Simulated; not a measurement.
# Charge state −1 of Fe_B in BP (F-43m), part 2 of 2

Aim: the structure, spin and electronic states of Fe_B in BP (F-43m) with charge −1. The model is a cell of 54 host atoms with 1 B taken out and 1 Fe put in.

Plane-wave PAW DFT, r2SCAN; relaxation and single points of a defect supercell at fixed charge in a uniform background.

So far: The starting structure; Relaxing the atoms, r2SCAN.

## Step 3: Single point

Level of this step: plane-wave PAW DFT, r2SCAN; single point of a charged defect supercell on the structure relaxed with r2SCAN; PAW set soft_1.

This run also reports how far each state near the gap is spread, and the spin density at the nuclei.

qm1_M2.point/input.yaml reads:

```yaml
crystal:
  checkpoint: "../qm1_M2.relax.run"
  host: checkpoint
total_charge: -1
basis:
  ecutwfc: 500
  xc_grid: 2
hamiltonian:
  xc: r2scan
  pseudopotentials: { kind: paw, paw: { folder: soft_1 } }
kpoints:
  mp_grid: { grid: [2, 2, 2], shift: [0.5, 0.5, 0.5] }
magnetization:
  spin_polarized: true
  initial_magnetization: 2
  spin_locking: { lock_magnetization: hard }
scf:
  occupations: { method: fixed }
  max_iter: 100
output:
  forces: true
  eigenvalues: true
  charged_corrections:
    epsilon: 9.31
    static_epsilon: 9.42
    defect_position: [0.666667, 0.333333, 0.666667]
  eigenstates: { localisation: true }
  populations: true
  efg: {}
checkpoint:
  read: "../qm1_M2.relax.run"
  write: "../qm1_M2.point.run"
  compress: false
  write_wavefunctions: false
  write_every: 100000
```

Launch:

```sh
$ dft run input.yaml --threads 4 --pin off --max-ram 7536MiB --backend cpu --events-out ev --progress --plain --runs-dir out
```

Numbers of over 12 decimals in the logs are rounded to 6 here.

Log:

```text
[...]
crystal.checkpoint: the structure is that of <dir>, a `relax` run, at its step 11: its result, under r2scan at a charge of -1 e; 54 atoms read, 1 with a starting moment; crystal.structure_sha256 for this input is
[...]
Crystal: 54 atoms, lattice volume = 630.129 Å³
Basis set: ecut = 500 eV, 16049 PW (Γ), exchange–correlation on 144×144×144 points (8 copies of the dense FFT grid, shifted against one another)
Bands: 170, of which v1, the nominal top of the filled ones, is band 115 counted from 1 (114 counted from 0)
Symmetry: 1 space group operations
[...]
k-points: 4 of 8 (time reversal used)
[...]
Stability of the state it starts from, as read at its close in the collinear treatment: not read, because the mixer in use, unlike msr1, does not test its closes by its own steps (another_mixer); its run was given moments
Starting moments: Σ|m| = 2 μB on 1 of 54 sites; this step starts from the density that it was given
[...]
SCF iter   1: F=—  HF=-29066.366024 eV  |F-HF|=—  |Δ(HF+E_count)|=         —  Δρ=1.26e-6 (↑1.26e-6 ↓1.01e-6)  dr2=2.56e-8  dr2_τ=1.98e-10  dr2_m=4.05e-10  M=2.000 μB ∫|m|=2.282 μB  β_m=1.20  ethr=3.53e-11  ⟨swp⟩=3.4  Hψ=3223  notcnv=0
[...]
SCF iter   2: F=-29066.366024 eV  HF=-29066.366024 eV  |F-HF|=1.97e-9  |Δ(HF+E_count)|=   5.71e-9  Δρ=9.42e-7 (↑9.42e-7 ↓8.87e-7)  dr2=1.77e-8  dr2_τ=1.16e-10  dr2_m=8.36e-11  M=2.000 μB ∫|m|=2.282 μB  ethr=1.11e-11  ⟨swp⟩=3.8  Hψ=3245  notcnv=0
SCF 1 converged in 2 iterations: F = -29066.366024 eV  dr2 = 1.77e-8
[...]
this state was not tested for a lower state beside it, because the mixer in use, unlike msr1, does not test its closes by its own steps (another_mixer; see scf.mixing.algorithm and scf.lower_state_search)
SCF converged after 2 iterations
Magnetization: 2.0000 μB (116.0000 up, 114.0000 down)
Absolute magnetization: 2.2864 μB (∫|ρ↑−ρ↓|, with the PAW one-centre terms)
[...]
Per-site moments (μB) at R_I (Å): [(0.000535905, 0.810294), (0.00354964, 0.800085), (-0.000178981, 0.810335), [... 51 left out ...]
Free energy (F): -29066.366024 eV
[...]
Internal energy: -29066.366024 eV  (E = F + TS)
E sigma→0 (E₀):  -29066.366024 eV
Fermi energy:    10.885141 (↑ 10.885141, ↓ 9.683424) eV
[...]
--- Forces (eV/Å), atoms counted from 1 ---
  atom   1  B      0.00040423     0.00015901     0.00009775
  atom   2  P     -0.00116155     0.00097737     0.00129519
  [... 19 atoms left out ...]
  atom  22  P     -0.00592443    -0.00629627     0.00228243
  [... 1 atom left out ...]
  atom  24  P     -0.00070011     0.00221341     0.00633094
  atom  25  B     -0.00008961    -0.00124505    -0.00138255
  [... 2 atoms left out ...]
  atom  28  P     -0.00533186     0.00188702     0.00130549
  [... 6 atoms left out ...]
  atom  35  B     -0.00063916     0.00027735    -0.00165203
  [... 1 atom left out ...]
  atom  37  B     -0.00196561    -0.00066783     0.00025815
  [... 2 atoms left out ...]
  atom  40  P     -0.00025340     0.00166761     0.00325077
  [... 2 atoms left out ...]
  atom  43  B      0.00069989     0.00136785    -0.00402402
  [... 3 atoms left out ...]
  atom  47  Fe     0.00906730     0.00114194    -0.00513146
  [... 3 atoms left out ...]
  atom  51  B      0.00089241     0.00132245    -0.00124614
  [... 3 atoms left out ...]
  max |Σ_I F_I| component: 4.61e-3 eV/Å
--- PAW observables at the nuclei: V_zz in 10²¹ V/m², potentials from the cell's mean, atoms counted from 1 ---
  [... 42 lines on atoms farther from the defect left out ...]
  atom  22  P  V_zz =    -7.974555   η = 0.0457   by run symmetry: allowed
            electrostatic potential = -1496.514898 V   contact ρ = 16083.680522 e/Å³   contact ρ_s (e/Å³): all electrons -0.054110, valence -0.059222
  [... 2 lines on atoms farther from the defect left out ...]
  atom  24  P  V_zz =    -4.729021   η = 0.1761   by run symmetry: allowed
[...]
atom  25  B  V_zz =    -0.217501   η = 0.6276   by run symmetry: allowed
[...]
atom  28  P  V_zz =    -4.831992   η = 0.1825   by run symmetry: allowed
[...]
atom  35  B  V_zz =    -0.217540   η = 0.6458   by run symmetry: allowed
[...]
atom  37  B  V_zz =    -0.143367   η = 0.4044   by run symmetry: allowed
[...]
atom  40  P  V_zz =    -6.535722   η = 0.1175   by run symmetry: allowed
[...]
atom  43  B  V_zz =    -0.254070   η = 0.6239   by run symmetry: allowed
[...]
atom  47  Fe V_zz =    -6.187407   η = 0.8988   by run symmetry: allowed
[...]
atom  51  B  V_zz =    -0.138806   η = 0.4170   by run symmetry: allowed
[...]
--- Charged-cell corrections in eV (Makov–Payne, q = -1.000 e, ε = 9.310 of the electrons, 9.420 with the ions) ---
[...]
E_corr1          = +0.260537  (monopole, q²α_M/2εL)
  F Makov-Payne    = n/a  (the rows are of the electrons' constant alone; dft place-levels tells what screens the charge)
[...]
--- Band table (eV; the first three rows and the last of 8) ---
[...]
[... further k-points left out ...]
--- Löwdin populations: 54 sites ---
  site symbol       q [e]    m [muB]
     0      B      3.6434     0.0012
     1      P      4.2930     0.0093
  [... 19 atoms left out ...]
    21      P      4.6360     0.1502
  [... 1 atom left out ...]
    23      P      4.5237    -0.0225
    24      B      3.6672     0.0134
  [... 2 atoms left out ...]
    27      P      4.5268    -0.0179
  [... 6 atoms left out ...]
    34      B      3.6672     0.0134
  [... 1 atom left out ...]
    36      B      3.6632     0.0046
  [... 2 atoms left out ...]
    39      P      4.5832     0.0658
  [... 2 atoms left out ...]
    42      B      3.6724     0.0260
  [... 3 atoms left out ...]
    46     Fe     15.6215     1.4657
  [... 3 atoms left out ...]
    50      B      3.6631     0.0041
  [... 3 atoms left out ...]
  spilling = 0.008991 (of n_electrons = 230.000000)
```

Run time: 98 s. Hardware: 4 threads of Arm Neoverse N1, shared host; peak memory 3.1 GiB.

States next to the filling edge at the first k-point, on the run's own zero (eigenstates.tsv). The participation number counts the atoms that a state is spread over, of 54; bands count from 0.

```tsv
spin	band	energy (eV)	occupation	participation	largest share on	share
down	108	8.313	1.00	23.9	Fe47	0.14
down	109	8.466	1.00	23.2	Fe47	0.15
down	110	9.036	1.00	43.3	Fe47	0.08
down	111	9.047	1.00	39.9	Fe47	0.09
down	112	9.409	1.00	2.2	Fe47	0.67
down	113	9.417	1.00	2.1	Fe47	0.68
down	114	11.169	0.00	22.1	Fe47	0.17
down	115	11.336	0.00	50.3	P8	0.03
down	116	11.337	0.00	50.3	P50	0.03
down	117	11.537	0.00	22.0	Fe47	0.18
down	118	11.578	0.00	47.8	P20	0.03
up	110	8.720	1.00	2.6	Fe47	0.61
up	111	8.778	1.00	2.4	Fe47	0.64
up	112	8.904	1.00	40.5	Fe47	0.08
up	113	8.915	1.00	43.5	Fe47	0.06
up	114	10.174	1.00	6.5	Fe47	0.34
up	115	10.885	1.00	7.1	Fe47	0.32
up	116	11.067	0.00	6.9	Fe47	0.33
up	117	11.318	0.00	51.0	P2	0.03
up	118	11.323	0.00	51.6	P32	0.03
up	119	11.347	0.00	50.1	P14	0.03
up	120	11.585	0.00	46.0	B23	0.03
```

Under r2SCAN at the first k-point of a 2×2×2 shifted mesh, the highest filled state is spin up, spread over 7 of 54 atoms, and the lowest empty one, 0.18 eV above it, is spin up, spread over 7 of 54 atoms.

Valence electrons by atom (Löwdin), nearest atoms first, with the excess over far atoms of the same element, which can also hold differences between inequivalent host sites (the log counts sites from 0):

```tsv
atom	distance from the centre (Å)	electrons	excess
Fe47	0.06	15.622	-
P24	2.05	4.524	0.221
P28	2.05	4.527	0.224
P40	2.10	4.583	0.280
P22	2.13	4.636	0.333
B51	3.21	3.663	0.020
B37	3.21	3.663	0.020
B35	3.22	3.667	0.024
```

The largest moments in the atoms' spheres: Fe47 1.28, P22 0.03, B11 0.02, B53 0.02, B43 0.02, P24 -0.02 μB.

Isotropic hyperfine couplings from the contact spin densities (Fermi contact term with core polarisation, no dipolar part), the largest:

```tsv
atom	isotope	distance from the centre (Å)	contact spin density (e/Å³)	A (MHz)
P24	31P	2.05	-0.427	-57.3
P28	31P	2.05	-0.417	-55.9
P4	31P	4.94	0.381	51.1
P34	31P	4.93	0.327	43.8
P20	31P	4.93	0.321	43.0
P16	31P	4.93	0.309	41.5
P2	31P	4.93	0.306	41.1
P40	31P	2.10	-0.257	-34.5
P32	31P	4.94	0.223	29.9
P48	31P	5.89	0.0594	8.0
```

From the caveats of place-levels on the r2SCAN run of this state at a 2×2×2 shifted mesh, each cut to its opening words:

- charge −1 (2 μB): its alignment with the host at atomic sites is doubtful: the mean over the far sites moves by +0.1226 eV from their farther parts to their nearer, more than [...]
- charge −1 (2 μB): filled levels lie above empty ones at the fixed electron count
- charge −1 (2 μB): flagged: stability check not made

## Step 4: Summary of results

| Quantity | Value |
| --- | --- |
| charge | −1 |
| total moment | 2.00 μB, locked in the input |
| energy gained in the first finished relaxation of this state as set up | 2.27 eV, from the randomly displaced start |
| largest displacement from the ideal sites | 0.17 Å |
| neighbours of Fe47 | P 2.08, P 2.09, P 2.09, P 2.09, B 3.19, B 3.20, B 3.20, B 3.20, B 3.21, B 3.21, B 3.22, B 3.25, B 3.25 Å |
| correction by place-levels, image charge and alignment (r2SCAN) | 0.04 eV |
| move of Fe47 off its site | 0.06 Å |
| highest filled state at the first k-point | spin up, spread over 7 of 54 atoms |
| lowest empty state at the first k-point | 0.18 eV above it, spin up, spread over 7 of 54 atoms |
| largest moment in an atom's sphere | 1.28 μB on Fe47 |
| largest contact hyperfine coupling | -57 MHz (31P, P24) |

What this shows: At charge −1 the cell relaxes by 2.27 eV from its start (a figure that depends in part on that start) in its first finished relaxation; after the last one (r2SCAN) atoms stand up to 0.17 Å from the ideal sites; at the first k-point the highest filled state is spread over 7 of 54 atoms and the lowest empty one lies 0.18 eV above it. place-levels (r2SCAN) holds charge −1 at 2 μB (lowest), 0 μB (0.12 eV over the lowest) and 4 μB (0.44 eV over the lowest), and puts (0/−1) at 1.29 eV above the valence top, with a gap of 1.41 eV. The energy fell by 2.267 eV from the randomly displaced start; against the sites as typed, P22 ends farthest off, by 0.17 Å, once the mean shift is taken out. Against a neutral run at the same places, place-levels reads the difference in charge as narrow (1.22 Å where it is widest against the cell, wide from 1.36 Å); the carrier so read can be that of either run. Limits: r2SCAN makes the gap too small and tends to spread out bound carriers.

[Logs are printed without paths, hosts, clocks, repeated set-up lines and the standing remarks that a program may print on its own settings, such as how far it seeks lower states.]

[Hosts, paths, dates, database ids (printed as entryN), source tags and the programs' standing remarks are cut or masked in the printed files.]

[A defect's name tells the site on which it was built; relaxed atoms can leave that site.]

[For some hosts the program warned that the k-mesh of the response run may be too coarse for force constants and the static dielectric constant; such warnings are not shown here.]
